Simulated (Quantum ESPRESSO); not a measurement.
# PtTe2: valence-band photoemission, part 2 of 16

Aim: the valence spectrum of PtTe2 from He I to hard X-rays, and which orbitals make each feature.

From the literature, measured:
- Band energy, type-II Dirac point, binding energy below Fermi level: 0.8 eV (ARPES (earlier work); rounded literature ARPES value quoted in the introduction). Quoted in “Topological Type-II Dirac Fermions Approaching the Fermi Level in a Transition Metal Dichalcogenide NiTe2”, 2018, arxiv:1808.07610.
- Band energy, type-II Dirac point, depth below the Fermi level: 0.8 eV (observed value quoted from earlier work; Rounded literature value quoted in passing; depth is relative to the Fermi level, so it depends on the doping of the cited sample.). Quoted in “Defect-induced helicity dependent terahertz emission in Dirac semimetal PtTe2 thin films”, 2024, pmc:10960839.
- Band energy, new 3D Dirac-like dispersion, seen near kz of D, relative to Fermi level: -1.4 eV (ARPES; flux-grown single crystal; Dirac-like feature marked by arrow in ARPES map; energy belongs to a kz near the bulk Dirac point D). “New three-dimensional dispersion in the type-II Dirac semimetals PtTe2 and PdTe2 revealed through Angle Resolved Photoemission Spectroscopy”, 2024, arxiv:2312.15371.

Quantum ESPRESSO 7.5; DFT, PBE, plane waves, ultrasoft GBRV pseudopotentials, scalar-relativistic (the session's first sound run).

So far. Step 2 (The base run: self-consistent run): The run ends at a pressure of 9.71 GPa, with forces up to 1.2 eV/Å.

The database entry behind the starting cell differs from later determinations by our own check (about 0.4 % short, ideal inner coordinate), so it need not match the best structure at ambient conditions.

## 3. The base run: levels for the DOS

The levels for the density of states are solved on the fixed potential, without another SCF cycle.

Contents of nscf.in:

```
&control
  calculation = 'nscf'
  prefix = 'pes'
  outdir = './tmp'
  pseudo_dir = './pp'
  verbosity = 'high'
/
&system
  ibrav = 0
  nat = 3
  ntyp = 2
  ecutwfc = 40.0
  ecutrho = 200.0
  occupations = 'smearing'
  nbnd = 24
  smearing = 'fd'
  degauss = 0.00147
/
&electrons
  conv_thr = 1.8e-08
  mixing_beta = 0.5
  electron_maxstep = 120
  diago_full_acc = .true.
/
ATOMIC_SPECIES
Pt 195.0840 pt_pbe_v1.4.uspp.F.UPF
Te 127.6000 te_pbe_v1.uspp.F.UPF
CELL_PARAMETERS angstrom
 4.010000000 0.000000000 0.000000000
 -2.005000000 3.472761869 0.000000000
 0.000000000 0.000000000 5.201000000
ATOMIC_POSITIONS crystal
Pt 0.000000000 0.000000000 0.000000000
Te 0.666666667 0.333333333 0.750000000
Te 0.333333333 0.666666667 0.250000000
K_POINTS automatic
12 12 8 0 0 0
```

On the command line:

```console
> OMP_NUM_THREADS=1 mpirun -n 4 pw.x -nk 4 -in nscf.in > nscf.out
```

The program printed:

```text
[banner, memory and clock lines left out]
Program PWSCF v.7.5 starts

          URL

     Atomic positions and unit cell read from directory:
     ./tmp/pes.save/

     Message from routine setup:
     using ibrav=0 with symmetry is DISCOURAGED, use correct ibrav instead

     G-vector sticks info

     bravais-lattice index     =            0
     lattice parameter (alat)  =       7.5778  a.u.
     unit-cell volume          =     488.7681 (a.u.)^3
     number of atoms/cell      =            3
     number of atomic types    =            2
     number of electrons       =        28.00
     number of Kohn-Sham states=           24
     kinetic-energy cutoff     =      40.0000  Ry
     charge density cutoff     =     200.0000  Ry
     Exchange-correlation= SLA  PW   PBE  PBE
                           (   1   4   3   4   0   0   0)

     celldm(1)=   7.577802  celldm(2)=   0.000000  celldm(3)=   0.000000
     celldm(4)=   0.000000  celldm(5)=   0.000000  celldm(6)=   0.000000

     crystal axes: (cart. coord. in units of alat)
               a(1) = (   1.000000   0.000000   0.000000 )
               a(2) = (  -0.500000   0.866025   0.000000 )
               a(3) = (   0.000000   0.000000   1.297007 )

     reciprocal axes: (cart. coord. in units 2 pi/alat)
               b(1) = (  1.000000  0.577350 -0.000000 )
               b(2) = (  0.000000  1.154701  0.000000 )
               b(3) = (  0.000000 -0.000000  0.771006 )

     PseudoPot. # 1 for Pt read from file:
     ./pp/pt_pbe_v1.4.uspp.F.UPF
     Pseudo is Ultrasoft + core correction, Zval = 16.0
     Generated by new atomic code, or converted to UPF format
     Using radial grid of  985 points,  6 beta functions with:
                l(1) =   0
                l(2) =   0
                l(3) =   1
                l(4) =   1
                l(5) =   2
                l(6) =   2
     Q(r) pseudized with  8 coefficients,  rinner =    1.300   1.300   1.300
                                                       1.300   1.300

     PseudoPot. # 2 for Te read from file:
     ./pp/te_pbe_v1.uspp.F.UPF
     Pseudo is Ultrasoft + core correction, Zval =  6.0
     Generated by new atomic code, or converted to UPF format
     Using radial grid of  891 points,  5 beta functions with:
                l(1) =   0
                l(2) =   0
                l(3) =   1
                l(4) =   1
                l(5) =   2
     Q(r) pseudized with  6 coefficients,  rinner =    1.800   1.800   1.800
                                                       1.800   1.800

     atomic species   valence    mass     pseudopotential
     Pt               16.00   195.08400     Pt( 1.00)
     Te                6.00   127.60000     Te( 1.00)

     12 Sym. Ops., with inversion, found

                                    s                        frac. trans.

      isym =  1     identity

 cryst.   s( 1) = (     1          0          0      )
                  (     0          1          0      )
                  (     0          0          1      )

 cart.    s( 1) = (  1.0000000  0.0000000  0.0000000 )
                  (  0.0000000  1.0000000  0.0000000 )
                  (  0.0000000  0.0000000  1.0000000 )

      isym =  2     180 deg rotation - cart. axis [1,0,0]

 cryst.   s( 2) = (     1          0          0      )
                  (    -1         -1          0      )
                  (     0          0         -1      )

 cart.    s( 2) = (  1.0000000  0.0000000  0.0000000 )
                  (  0.0000000 -1.0000000  0.0000000 )
                  (  0.0000000  0.0000000 -1.0000000 )

      isym =  3     120 deg rotation - cryst. axis [0,0,1]

 cryst.   s( 3) = (     0          1          0      )
                  (    -1         -1          0      )
                  (     0          0          1      )

 cart.    s( 3) = ( -0.5000000 -0.8660254  0.0000000 )
                  (  0.8660254 -0.5000000  0.0000000 )
                  (  0.0000000  0.0000000  1.0000000 )

      isym =  4     120 deg rotation - cryst. axis [0,0,-1]

 cryst.   s( 4) = (    -1         -1          0      )
                  (     1          0          0      )
                  (     0          0          1      )

 cart.    s( 4) = ( -0.5000000  0.8660254  0.0000000 )
                  ( -0.8660254 -0.5000000  0.0000000 )
                  (  0.0000000  0.0000000  1.0000000 )

      isym =  5     180 deg rotation - cryst. axis [0,1,0]

 cryst.   s( 5) = (    -1         -1          0      )
[...]
cart.    s( 5) = ( -0.5000000 -0.8660254  0.0000000 )
[...]
isym =  6     180 deg rotation - cryst. axis [1,1,0]

 cryst.   s( 6) = (     0          1          0      )
[...]
cart.    s( 6) = ( -0.5000000  0.8660254  0.0000000 )
[...]
isym =  7     inversion

 cryst.   s( 7) = (    -1          0          0      )
[...]
cart.    s( 7) = ( -1.0000000  0.0000000  0.0000000 )
[...]
isym =  8     inv. 180 deg rotation - cart. axis [1,0,0]

 cryst.   s( 8) = (    -1          0          0      )
[...]
cart.    s( 8) = ( -1.0000000  0.0000000  0.0000000 )
[...]
isym =  9     inv. 120 deg rotation - cryst. axis [0,0,1]

 cryst.   s( 9) = (     0         -1          0      )
[...]
cart.    s( 9) = (  0.5000000  0.8660254  0.0000000 )
[...]
isym = 10     inv. 120 deg rotation - cryst. axis [0,0,-1]

 cryst.   s(10) = (     1          1          0      )
[...]
cart.    s(10) = (  0.5000000 -0.8660254  0.0000000 )
[...]
isym = 11     inv. 180 deg rotation - cryst. axis [0,1,0]

 cryst.   s(11) = (     1          1          0      )
                  (     0         -1          0      )
                  (     0          0          1      )

 cart.    s(11) = (  0.5000000  0.8660254  0.0000000 )
                  (  0.8660254 -0.5000000  0.0000000 )
                  (  0.0000000  0.0000000  1.0000000 )

      isym = 12     inv. 180 deg rotation - cryst. axis [1,1,0]

 cryst.   s(12) = (     0         -1          0      )
                  (    -1          0          0      )
                  (     0          0          1      )

 cart.    s(12) = (  0.5000000 -0.8660254  0.0000000 )
                  ( -0.8660254 -0.5000000  0.0000000 )
                  (  0.0000000  0.0000000  1.0000000 )

   Cartesian axes

     site n.     atom                  positions (alat units)
         1        Pt     tau(   1) = (   0.0000000   0.0000000   0.0000000  )
[...]
occupation numbers
[...]
k = 0.0000 0.0000-0.3855 (  2060 PWs)   bands (ev):

[...]
occupation numbers
[...]
k = 0.0000 0.0962 0.0000 (  2107 PWs)   bands (ev):

[...]
occupation numbers
[...]
k = 0.0000 0.0962 0.0964 (  2098 PWs)   bands (ev):

[...]
occupation numbers
[...]
k = 0.0000 0.0962 0.1928 (  2102 PWs)   bands (ev):

[...]
occupation numbers
[...]
k = 0.0000 0.0962 0.2891 (  2086 PWs)   bands (ev):

[...]
occupation numbers
[...]
k = 0.0000 0.0962-0.3855 (  2086 PWs)   bands (ev):

[...]
occupation numbers
[...]
k = 0.0000 0.1925 0.0000 (  2095 PWs)   bands (ev):

[...]
occupation numbers
[...]
k = 0.0000 0.1925 0.0964 (  2098 PWs)   bands (ev):

[...]
occupation numbers
[...]
k = 0.0000 0.1925 0.1928 (  2098 PWs)   bands (ev):

[...]
occupation numbers
[...]
k = 0.0000 0.1925 0.2891 (  2092 PWs)   bands (ev):

[...]
occupation numbers
[...]
k = 0.0000 0.1925-0.3855 (  2082 PWs)   bands (ev):

[...]
occupation numbers
[...]
k = 0.0000 0.2887 0.0000 (  2091 PWs)   bands (ev):

[...]
occupation numbers
[...]
k = 0.0000 0.2887 0.0964 (  2093 PWs)   bands (ev):

[...]
k = 0.0000 0.2887 0.1928 (  2089 PWs)   bands (ev):

[...]
k = 0.0000 0.2887 0.2891 (  2099 PWs)   bands (ev):

[...]
k = 0.0000 0.2887-0.3855 (  2096 PWs)   bands (ev):

[...]
k = 0.0000 0.3849-0.3855 (  2102 PWs)   bands (ev):

[...]
k = 0.0000 0.4811-0.3855 (  2092 PWs)   bands (ev):

[...]
k = 0.0000-0.5774 0.0000 (  2062 PWs)   bands (ev):

[...]
k = 0.0000-0.5774 0.0964 (  2070 PWs)   bands (ev):

[...]
k = 0.0000-0.5774 0.1928 (  2096 PWs)   bands (ev):

[...]
k = 0.0000-0.5774 0.2891 (  2098 PWs)   bands (ev):

[...]
k = 0.0000-0.5774-0.3855 (  2100 PWs)   bands (ev):

[...]
k = 0.0833 0.1443-0.3855 (  2092 PWs)   bands (ev):

[...]
k = 0.0833 0.2406-0.3855 (  2094 PWs)   bands (ev):

[...]
k = 0.0833 0.3368-0.3855 (  2098 PWs)   bands (ev):

[...]
k = 0.0833 0.4330-0.3855 (  2094 PWs)   bands (ev):

[...]
k = 0.0833 0.5292-0.3855 (  2092 PWs)   bands (ev):

[...]
k = 0.1667 0.2887-0.3855 (  2094 PWs)   bands (ev):

[...]
k = 0.1667 0.3849-0.3855 (  2088 PWs)   bands (ev):

[...]
k = 0.1667 0.4811-0.3855 (  2088 PWs)   bands (ev):

[...]
k = 0.1667 0.5774-0.3855 (  2092 PWs)   bands (ev):

[...]
k = 0.2500 0.4330-0.3855 (  2088 PWs)   bands (ev):

[...]
k = 0.2500 0.5292 0.0000 (  2080 PWs)   bands (ev):

[...]
k = 0.2500 0.5292 0.0964 (  2078 PWs)   bands (ev):

[...]
k = 0.2500 0.5292 0.1928 (  2085 PWs)   bands (ev):

[...]
k = 0.2500 0.5292 0.2891 (  2085 PWs)   bands (ev):

[...]
k = 0.3333 0.5774 0.0000 (  2082 PWs)   bands (ev):

[...]
k = 0.3333 0.5774 0.0964 (  2070 PWs)   bands (ev):

[...]
k = 0.3333 0.5774 0.1928 (  2079 PWs)   bands (ev):

[...]
k = 0.3333 0.5774 0.2891 (  2100 PWs)   bands (ev):

[...]
k = 0.0000 0.2887-0.1928 (  2089 PWs)   bands (ev):

[...]
k = 0.0000 0.2887-0.2891 (  2099 PWs)   bands (ev):

[...]
k = 0.0000 0.3849-0.0964 (  2077 PWs)   bands (ev):

[...]
k = 0.0000 0.3849-0.1928 (  2089 PWs)   bands (ev):

[...]
k = 0.0000 0.3849-0.2891 (  2093 PWs)   bands (ev):

[...]
k = 0.0000 0.4811-0.0964 (  2078 PWs)   bands (ev):

[...]
k = 0.0000 0.4811-0.1928 (  2084 PWs)   bands (ev):

[...]
k = 0.0000 0.4811-0.2891 (  2096 PWs)   bands (ev):

[...]
k =-0.0833 0.2406-0.0964 (  2096 PWs)   bands (ev):

[...]
k =-0.0833 0.2406-0.1928 (  2097 PWs)   bands (ev):

[...]
k =-0.0833 0.2406-0.2891 (  2093 PWs)   bands (ev):

[...]
k =-0.0833 0.3368-0.0964 (  2091 PWs)   bands (ev):

[...]
k =-0.0833 0.3368-0.1928 (  2085 PWs)   bands (ev):

[...]
k =-0.0833 0.3368-0.2891 (  2091 PWs)   bands (ev):

[...]
k =-0.0833 0.4330-0.0964 (  2082 PWs)   bands (ev):

[...]
k =-0.0833 0.4330-0.1928 (  2081 PWs)   bands (ev):

[...]
k =-0.0833 0.4330-0.2891 (  2086 PWs)   bands (ev):

[...]
k =-0.0833 0.5292-0.0964 (  2079 PWs)   bands (ev):

[...]
k =-0.0833 0.5292-0.1928 (  2086 PWs)   bands (ev):

[...]
k =-0.0833 0.5292-0.2891 (  2094 PWs)   bands (ev):

[...]
k =-0.1667 0.3849-0.0964 (  2090 PWs)   bands (ev):

[...]
k =-0.1667 0.3849-0.1928 (  2085 PWs)   bands (ev):

[...]
occupation numbers
[...]
k =-0.1667 0.3849-0.2891 (  2084 PWs)   bands (ev):

[...]
occupation numbers
[...]
k =-0.1667 0.4811-0.0964 (  2078 PWs)   bands (ev):

[...]
occupation numbers
[...]
k =-0.1667 0.4811-0.1928 (  2086 PWs)   bands (ev):

[...]
occupation numbers
[...]
k =-0.1667 0.4811-0.2891 (  2088 PWs)   bands (ev):

[...]
occupation numbers
[...]
k =-0.2500 0.5292-0.0964 (  2078 PWs)   bands (ev):

[...]
occupation numbers
[...]
k =-0.2500 0.5292-0.1928 (  2085 PWs)   bands (ev):

[...]
occupation numbers
[...]
1.0000   1.0000   1.0000   1.0000   1.0000   1.0000   0.0000   0.0000
     0.0000   0.0000   0.0000   0.0000   0.0000   0.0000   0.0000   0.0000

          k =-0.2500 0.5292-0.2891 (  2085 PWs)   bands (ev):

   -42.2959 -42.2944 -42.1644  -0.6142  -0.5314   4.6312   5.1678   5.6466
     6.7600   7.1441   7.6448   7.8567   8.7450   8.8807  12.8736  13.7449
    16.5612  17.5848  18.4651  18.8130  19.7625  20.0175  21.2677  22.4886

     occupation numbers
     1.0000   1.0000   1.0000   1.0000   1.0000   1.0000   1.0000   1.0000
     1.0000   1.0000   1.0000   1.0000   1.0000   1.0000   0.0000   0.0000
     0.0000   0.0000   0.0000   0.0000   0.0000   0.0000   0.0000   0.0000

     the Fermi energy is    11.4470 ev
     (compare with:    11.3585 eV, computed in scf)

     XML data file, pseudopotentials, collected wavefunctions

                                        0.00s GPU  (    1422 calls)
```

Run time: 20 s. Hardware: 4 MPI ranks of Arm Neoverse V1, shared host; 81 s of CPU time.

Numbers from this step:

```
Fermi energy : 11.45 eV
```

(Part 2 of 16 ends here.)

[Logs are printed without paths, hosts, clocks, repeated set-up lines and the standing remarks that a program may print on its own settings, such as how far it seeks lower states.]

[Hosts, paths, dates, database ids (printed as entryN), source tags and the programs' standing remarks are cut or masked in the printed files.]

[Maps of the electrostatic potential energy from the unnamed code leave out the sawtooth potential of an applied field or a dipole correction, so their vacuum need not be flat; work functions include it.]

[Peak lists hold at most the 14 tallest peaks of each spectrum; further lines can be left out.]
